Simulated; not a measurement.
# Where V_Ti puts its levels in the gap of TiO2 (I4_1/amd)

Aim: at which Fermi levels does V_Ti in TiO2 (I4_1/amd) change its charge? The model is a cell of 48 host atoms with 1 Ti taken out.

Main program and level: unnamed code; place-levels on LDA runs: charge-transition levels and formation energies with image-charge correction and potential alignment at the atomic sites.

Experimental background.

“Part I: determination of a structure/property transformation mechanism responsible for changes in the point of zero change of anatase titania with decreasing particle size” (2024, pmc:11477903) reports for TiO2, anatase, by UV-VIS-NIR reflection spectroscopy (commercial powder, mean particle diameter 126 nm, hand pressed, 300 K): band gap (indirect optical gap from reflection cut-off wavelength, 126 nm …) 3.293 eV [Gap from reflection cut-off wavelength, not a Tauc fit; hand-pressed powder; same powder …].

## 1. The starting structure

The cell holds 47 atoms: 15 Ti and 32 O. Cell: a = 7.478 Å, b = 7.478 Å, c = 9.458 Å, α = 90.0°, β = 90.0°, γ = 90.0°. It derives from TiO2 (space group I4_1/amd). Nearest the centre at fractional (0.750, 0.250, 0.500): O28 at 1.91 Å, O5 at 1.91 Å, O45 at 1.91 Å, O33 at 1.91 Å, O31 at 1.97 Å, O35 at 1.97 Å, Ti27 at 3.01 Å, Ti3 at 3.01 Å.

Coordinates:

```xyz
47
Lattice="7.4781 0.0000 0.0000 0.0000 7.4781 0.0000 0.0000 0.0000 9.4576" Properties=species:S:1:pos:R:3 pbc="T T T"
Ti    0.0000    0.0000    0.0000
Ti    1.8695    1.8695    4.7288
Ti    0.0000    1.8695    2.3644
Ti    1.8695    0.0000    7.0932
O     0.0000    1.8695    4.3311
O     1.8695    0.0000    9.0599
O     0.0000    0.0000    1.9667
O     1.8695    1.8695    6.6955
O     0.0000    1.8695    0.3977
O     1.8695    0.0000    5.1265
O     0.0000    0.0000    7.4909
O     1.8695    1.8695    2.7621
Ti    0.0000    3.7390    0.0000
Ti    1.8695    5.6085    4.7288
Ti    0.0000    5.6085    2.3644
Ti    1.8695    3.7390    7.0932
O     0.0000    5.6085    4.3311
O     1.8695    3.7390    9.0599
O     0.0000    3.7390    1.9667
O     1.8695    5.6085    6.6955
O     0.0000    5.6085    0.3977
O     1.8695    3.7390    5.1265
O     0.0000    3.7390    7.4909
O     1.8695    5.6085    2.7621
Ti    3.7390    0.0000    0.0000
Ti    3.7390    1.8695    2.3644
Ti    5.6085    0.0000    7.0932
O     3.7390    1.8695    4.3311
O     5.6085    0.0000    9.0599
O     3.7390    0.0000    1.9667
O     5.6085    1.8695    6.6955
O     3.7390    1.8695    0.3977
O     5.6085    0.0000    5.1265
O     3.7390    0.0000    7.4909
O     5.6085    1.8695    2.7621
Ti    3.7390    3.7390    0.0000
Ti    5.6085    5.6085    4.7288
Ti    3.7390    5.6085    2.3644
Ti    5.6085    3.7390    7.0932
O     3.7390    5.6085    4.3311
O     5.6085    3.7390    9.0599
O     3.7390    3.7390    1.9667
O     5.6085    5.6085    6.6955
O     3.7390    5.6085    0.3977
O     5.6085    3.7390    5.1265
O     3.7390    3.7390    7.4909
O     5.6085    5.6085    2.7621
```

The host's dielectric constants go in as inputs: (6.87, 6.87, 6.27) for the electrons alone, (53.34, 53.34, 27.44) with the ions, computed on the host (DFPT, LDA).

The cell's shortest repeat is 7.5 Å.

## 2. The runs of each charge state

Levels follow from differences of total energies between charge states, each relaxed by itself.

Random displacements of about 0.05 Å break the site symmetry at the start, so that the relaxation can reach a distorted minimum if there is one. Forces are taken at one point at (¼, ¼, ¼). The cell holds 4 electrons more than the neutral one, with a uniform background that keeps it neutral on the whole.

One state's input; the others differ in charge, spin, start and seed, and in occupations where the table says so.

qm4.relax/input.yaml reads:

```yaml
crystal:
  lattice:
    - [3.73903267, 0.0, 0.0]
    - [0.0, 3.73903267, 0.0]
    - [0.0, 0.0, 9.45758532]
  atoms:
    - { symbol: Ti, position: [0.0, 0.0, 0.0] }
    - { symbol: Ti, position: [0.5, 0.5, 0.5] }
    - { symbol: Ti, position: [0.0, 0.5, 0.25] }
    - { symbol: Ti, position: [0.5, 0.0, 0.75] }
    - { symbol: O, position: [0.0, 0.5, 0.45794644] }
    - { symbol: O, position: [0.5, 0.0, 0.95794644] }
    - { symbol: O, position: [0.0, 0.0, 0.20794644] }
    - { symbol: O, position: [0.5, 0.5, 0.70794644] }
    - { symbol: O, position: [0.0, 0.5, 0.04205356] }
    - { symbol: O, position: [0.5, 0.0, 0.54205356] }
    - { symbol: O, position: [0.0, 0.0, 0.79205356] }
    - { symbol: O, position: [0.5, 0.5, 0.29205356] }
  supercell: [2, 2, 1]
  defects: [{ vacancy: 25 }]
total_charge: -4
basis:
  ecutwfc: 420
  xc_grid: 2
hamiltonian:
  xc: lda
kpoints:
  mp_grid: { grid: [1, 1, 1], shift: [0.25, 0.25, 0.25] }
scf:
  occupations: { method: fixed }
  max_iter: 100
output:
  forces: true
  charged_corrections:
    epsilon: [6.87, 6.87, 6.27]
    static_epsilon: [53.34, 53.34, 27.44]
relax:
  f_tol: 0.02
  max_steps: 80
  random_displacement: { amplitude: 0.05, seed: 8662 }
checkpoint:
  write: "../qm4.relax.run"
  compress: false
  write_wavefunctions: true
  write_every: 100000
```

On the command line:

```sh
> dft run input.yaml --threads 4 --pin off --max-ram 6594MiB --backend cpu --events-out ev --progress --plain --runs-dir out
```

The run of this state that the levels use, under LDA:

qm4.point/input.yaml reads:

```yaml
crystal:
  checkpoint: "../qm4.relax.run"
  host: checkpoint
total_charge: -4
basis:
  ecutwfc: 420
  xc_grid: 2
hamiltonian:
  xc: lda
kpoints:
  mp_grid: { grid: [1, 1, 1], shift: [0.25, 0.25, 0.25] }
scf:
  occupations: { method: fixed }
  max_iter: 100
output:
  forces: true
  eigenvalues: true
  charged_corrections:
    epsilon: [6.87, 6.87, 6.27]
    static_epsilon: [53.34, 53.34, 27.44]
    defect_position: [0.75, 0.25, 0.5]
  eigenstates: { localisation: true }
  populations: true
checkpoint:
  write: "../qm4.point.run"
  compress: false
  write_wavefunctions: false
  write_every: 100000
```

Relaxations under LDA at one point at (¼, ¼, ¼); times on 4 threads of Arm Neoverse V2, shared host:

```csv
charge,moment (μB),occupations,outcome,steps,largest displacement against the far atoms (Å),time
−4,0,fixed,converged,7,0.42,35 s
−3,1,fixed,converged,10,0.44,2.1 min
−2,0,fixed,converged,12,0.45,72 s
−2,2,fixed,converged,11,0.45,2.4 min
−1,1,fixed,converged,14,0.50,3.8 min
−1,3,fixed,converged,14,0.38,2.8 min
0,0,fixed,converged,14,0.49,90 s
0,2,fixed,converged,20,0.49,4.8 min
```

Single points under LDA at one point at (¼, ¼, ¼); times on 4 threads of Arm Neoverse V2, shared host:

```csv
charge,moment (μB),occupations,outcome,time
−4,0,fixed,converged,9.9 s
−3,1,fixed,converged,27 s
−2,0,fixed,converged,11 s
−2,2,fixed,converged,31 s
−1,1,fixed,converged,33 s
−1,3,fixed,converged,27 s
0,0,fixed,converged,11 s
0,2,fixed,converged,34 s
```

Distances (Å) from the ideal centre to the nearest atoms after relaxation with LDA:

```csv
charge,moment (μB),1.,2.,3.,4.,5.,6.
−4,0,O 1.96,O 1.96,O 1.96,O 1.96,O 2.39,O 2.39
−3,1,O 1.95,O 1.96,O 1.96,O 1.96,O 2.40,O 2.40
−2,0,O 1.95,O 1.95,O 1.97,O 1.97,O 2.41,O 2.42
−2,2,O 1.95,O 1.95,O 1.96,O 1.96,O 2.42,O 2.42
−1,1,O 1.96,O 1.96,O 1.96,O 1.96,O 2.45,O 2.47
−1,3,O 1.93,O 1.94,O 1.97,O 1.98,O 2.33,O 2.35
0,0,O 1.95,O 1.95,O 1.97,O 1.97,O 2.45,O 2.46
0,2,O 1.92,O 1.95,O 1.96,O 2.18,O 2.31,O 2.46
```

## 3. place-levels, LDA

A charged cell interacts with its images and the background, and its potential has another zero than the host's. place-levels removes the first by a point-charge model, screened by the static dielectric constant since the ions have relaxed around the charge, and the second by comparing potentials at atoms far from the defect.

The host is a run of the defect-free crystal in the same cutoffs, grids and k-points, so that basis and sampling errors cancel in part in the differences. The host is run in a cell of 12 atoms on a matching mesh. Its band edges are searched through the zone by a band path, so the gap is smaller than, or equal to, that on the mesh. Chemical potentials are energies per atom of Ti (hcp), run with the same functional and cutoff.

levels.point.yaml reads:

```yaml
host:
  run: host.point.run
states: [qm4.point.run, qm3_M1.point.run, qm2.point.run, qm2_M2.point.run, qm1_M1.point.run, qm1_M3.point.run, q0.point.run, q0_M2.point.run]
geometry_from:
  qm4.point.run: qm4.relax.run
  qm3_M1.point.run: qm3_M1.relax.run
  qm2.point.run: qm2.relax.run
  qm2_M2.point.run: qm2_M2.relax.run
  qm1_M1.point.run: qm1_M1.relax.run
  qm1_M3.point.run: qm1_M3.relax.run
  q0.point.run: q0.relax.run
  q0_M2.point.run: q0_M2.relax.run
  host.point.run: host.relax.run
chemical_potentials:
  Ti:
    energy: -2450.301188
    dataset: "<sha256 of the dataset>"
```

On the command line:

```sh
> dft place-levels levels.point.yaml -- --threads 4 --pin off --max-ram 6594MiB
```

Numbers of over 12 decimals in the logs are rounded to 6 here.

Log:

```text
[... repeated set-up lines and file paths are left out, and long positions are rounded to six places ...]
(0/-1) 0.040 eV above the valence edge, 2.048 eV under the conduction edge; not on the lower envelope
(-1/-2) 0.031 eV above the valence edge, 2.057 eV under the conduction edge; not on the lower envelope
(-2/-3) 0.038 eV above the valence edge, 2.051 eV under the conduction edge
(-3/-4) 0.071 eV above the valence edge, 2.018 eV under the conduction edge
(0/-2) 0.035 eV above the valence edge, 2.053 eV under the conduction edge: charges between them are lowest nowhere
formation energy of charge 0: +16.632 eV with the Fermi level at the valence edge
formation energy of charge -1: +16.672 eV with the Fermi level at the valence edge
formation energy of charge -2: +16.703 eV with the Fermi level at the valence edge
formation energy of charge -3: +16.740 eV with the Fermi level at the valence edge
formation energy of charge -4: +16.811 eV with the Fermi level at the valence edge
  edges by lda, gap 2.088 eV; the host is sampled to repeats of 10.58 Å
  the defect's cells are sampled to repeats of 10.58 Å, like sampling
  charge 0: +0.000 eV for its dipole among its images, +0.000 omitted
  charge -1: -54569.4372 eV with its correction of +0.712 eV, at epsilon [53.34, 53.34, 27.44], aligned at sites: -0.6607 eV, mean over 37 atomic sites at or beyond 3.74 Å from the defect at [0.7500, 0.2500, 0.5000], with +0.000000 for the charge's moments [...]
  charge -2: -54562.0450 eV with its correction of +1.421 eV, at epsilon [53.34, 53.34, 27.44], aligned at sites: -0.6071 eV, mean over 37 atomic sites at or beyond 3.74 Å from the defect at [0.7500, 0.2500, 0.5000], with +0.000000 for the charge's moments [...]
  charge -3: -54554.6459 eV with its correction of +2.011 eV, at epsilon [53.34, 53.34, 27.44], aligned at sites: -0.5153 eV, mean over 37 atomic sites at or beyond 3.74 Å from the defect at [0.7500, 0.2500, 0.5000], with +0.000000 for the charge's moments [...]
  charge -4: -54547.2138 eV with its correction of +2.538 eV, at epsilon [53.34, 53.34, 27.44], aligned at sites: -0.4278 eV, mean over 37 atomic sites at or beyond 3.74 Å from the defect at [0.7500, 0.2500, 0.5000], with +0.000000 for the charge's moments [...]
  charge 0: states[6] (q0.point.run) stands 0.096 eV higher, with a moment of 0.00 μB against 2.00
  charge -1: states[4] (qm1_M1.point.run) stands 0.039 eV higher, with a moment of 1.00 μB against 3.00
  charge -2: states[2] (qm2.point.run) stands 0.056 eV higher, with a moment of 0.00 μB against 2.00
  of states[7] (q0_M2.point.run): its alignment with the host at atomic sites is doubtful: the mean over the far sites moves by +0.0761 eV from their farther parts to their nearer, more than 0.05 eV. [...]
  of states[5] (qm1_M3.point.run): how wide its charge is, is not read beside other atoms or cores, and a band state would take no correction. [...]
  of states[3] (qm2_M2.point.run): how wide its charge is, is not read beside other atoms or cores, and a band state would take no correction. [...]
  of states[1] (qm3_M1.point.run): how wide its charge is, is not read beside other atoms or cores, and a band state would take no correction. [...]
  of states[0] (qm4.point.run): how wide its charge is, is not read beside other atoms or cores, and a band state would take no correction. [...]
  of states[6] (q0.point.run): its displacements don't fall off away from the defect: farther atoms stand 0.052 Å off the host's places. [...]
  of states[4] (qm1_M1.point.run): how wide its charge is, is not read beside other atoms or cores, and a band state would take no correction. [...]
  of states[2] (qm2.point.run): how wide its charge is, is not read beside other atoms or cores, and a band state would take no correction. [...]
```

Run time: 0.33 s. Hardware: 4 threads of Arm Neoverse V2, shared host.

Under LDA the gap is 2.09 eV, (0/−1) 0.04, (−1/−2) 0.03, (−2/−3) 0.04, (−3/−4) 0.07 eV; the steps are inverted, so the lowest state changes at (0/−2) 0.04 eV.

Levels between the charges placed, in eV above the valence top:

```csv
,gap (eV),(0/−1),(−1/−2),(−2/−3),(−3/−4)
LDA,2.09,0.04,0.03,0.04,0.07
```

Corrections by state:

```csv
charge,moment (μB),image terms and alignment (eV),band filling (eV),ε used,"over the lowest of its charge, as the program ranks them, band filling apart (eV)"
0,2.0,0.000,-,-,0.000
−1,3.0,0.712,-,"principal values (27.44, 53.34, 53.34)",0.000
−2,2.0,1.421,-,"principal values (27.44, 53.34, 53.34)",0.000
−3,1.0,2.011,-,"principal values (27.44, 53.34, 53.34)",0.000
−4,0.0,2.538,-,"principal values (27.44, 53.34, 53.34)",0.000
0,0.0,0.000,-,-,0.096
−1,1.0,0.758,-,"principal values (27.44, 53.34, 53.34)",0.039
−2,0.0,1.429,-,"principal values (27.44, 53.34, 53.34)",0.056
```

From the program's caveats on the states, each cut to its opening words:

- charge 0 (2 μB): its alignment with the host at atomic sites is doubtful: the mean over the far sites moves by +0.0761 eV from their farther parts to their nearer, more than [...]
- charge 0 (2 μB): its moments differ from the host's by 3.1 Bohr magnetons in all (their sizes sum to 3.1), and by over 0.25 at 2 of the sites, 1 far from the defect: check that [...]
- charge 0 (2 μB): its displacements don't fall off away from the defect: farther atoms stand 0.064 Å off the host's places
- charge 0 (2 μB), −1 (3 μB), −2 (2 μB): it set out from the moments of a save, which an earlier run chose
- charge −1 (3 μB), −2 (2 μB), −3 (1 μB), −4, −1 (1 μB), −2: how wide its charge is, is not read beside other atoms or cores, and a band state would take no correction
- charge −1 (3 μB): its displacements don't fall off away from the defect: farther atoms stand 0.051 Å off the host's places
- charge −2 (2 μB), −3 (1 μB): its displacements don't fall off away from the defect: farther atoms stand 0.045 Å off the host's places
- charge −3 (1 μB): its alignment with the host at atomic sites is doubtful: the mean over the far sites moves by -0.0604 eV from their farther parts to their nearer, more than [...]
- charge −4: its alignment with the host at atomic sites is doubtful: the mean over the far sites moves by -0.1397 eV from their farther parts to their nearer, more than [...]
- charge −4: its displacements don't fall off away from the defect: farther atoms stand 0.056 Å off the host's places
- charge 0: its displacements don't fall off away from the defect: farther atoms stand 0.052 Å off the host's places
- charge −1 (1 μB): its displacements don't fall off away from the defect: farther atoms stand 0.055 Å off the host's places
- charge −2: its displacements don't fall off away from the defect: farther atoms stand 0.048 Å off the host's places

The host's formation energy from the elements is -3.409 eV per atom; it sets how far the chemical potentials can move.

Limit set by the element alone; other compounds of these elements are not counted. Chemical potentials from the elements' reference states: O 0.00 eV, Ti -10.23 eV. Formation energies (O-rich), with the Fermi level at the valence top and at the conduction bottom (gap 2.09 eV):

```csv
charge,at valence top (eV),at conduction bottom (eV),correction included (eV)
0,6.40,6.40,0.00
−1,6.44,4.36,0.71
−2,6.47,2.30,1.42
−3,6.51,0.25,2.01
−4,6.58,-1.77,2.54
```

Fermi level (eV), lowest formation energy (eV) and a bar from the least value:
```
     0.00       6.40 ##############################
     0.19       5.82 ############################
     0.38       5.07 #########################
     0.57       4.31 ######################
     0.76       3.55 ####################
     0.95       2.79 #################
     1.14       2.02 ##############
     1.33       1.26 ###########
     1.52       0.51 ########
     1.71      -0.25 ######
     1.90      -1.01 ###
     2.09      -1.77
```

Limit set by the element alone; other compounds of these elements are not counted. Chemical potentials from the elements' reference states: Ti 0.00 eV, O -5.11 eV. Formation energy by charge state (Ti-rich; gap 2.09 eV):

```csv
charge,at valence top (eV),at conduction bottom (eV),correction included (eV)
0,16.63,16.63,0.00
−1,16.67,14.58,0.71
−2,16.70,12.53,1.42
−3,16.74,10.48,2.01
−4,16.81,8.46,2.54
```

Fermi level (eV), lowest formation energy (eV) and a bar from the least value:
```
     0.00      16.63 ##############################
     0.19      16.05 ############################
     0.38      15.29 #########################
     0.57      14.53 ######################
     0.76      13.78 ####################
     0.95      13.02 #################
     1.14      12.25 ##############
     1.33      11.49 ###########
     1.52      10.73 ########
     1.71       9.98 ######
     1.90       9.22 ###
     2.09       8.46
```

(Continued in part 2 of 2.)

[Logs are printed without paths, hosts, clocks, repeated set-up lines and the standing remarks that a program may print on its own settings, such as how far it seeks lower states.]

[Hosts, paths, dates, database ids (printed as entryN), source tags and the programs' standing remarks are cut or masked in the printed files.]

[Where a table of states has a column of steps, it counts the stored structures, which are thinned; the runs took as many ionic steps or more.]

[A defect's name tells the site on which it was built; relaxed atoms can leave that site.]

[For some hosts the program warned that the k-mesh of the response run may be too coarse for force constants and the static dielectric constant; such warnings are not shown here.]
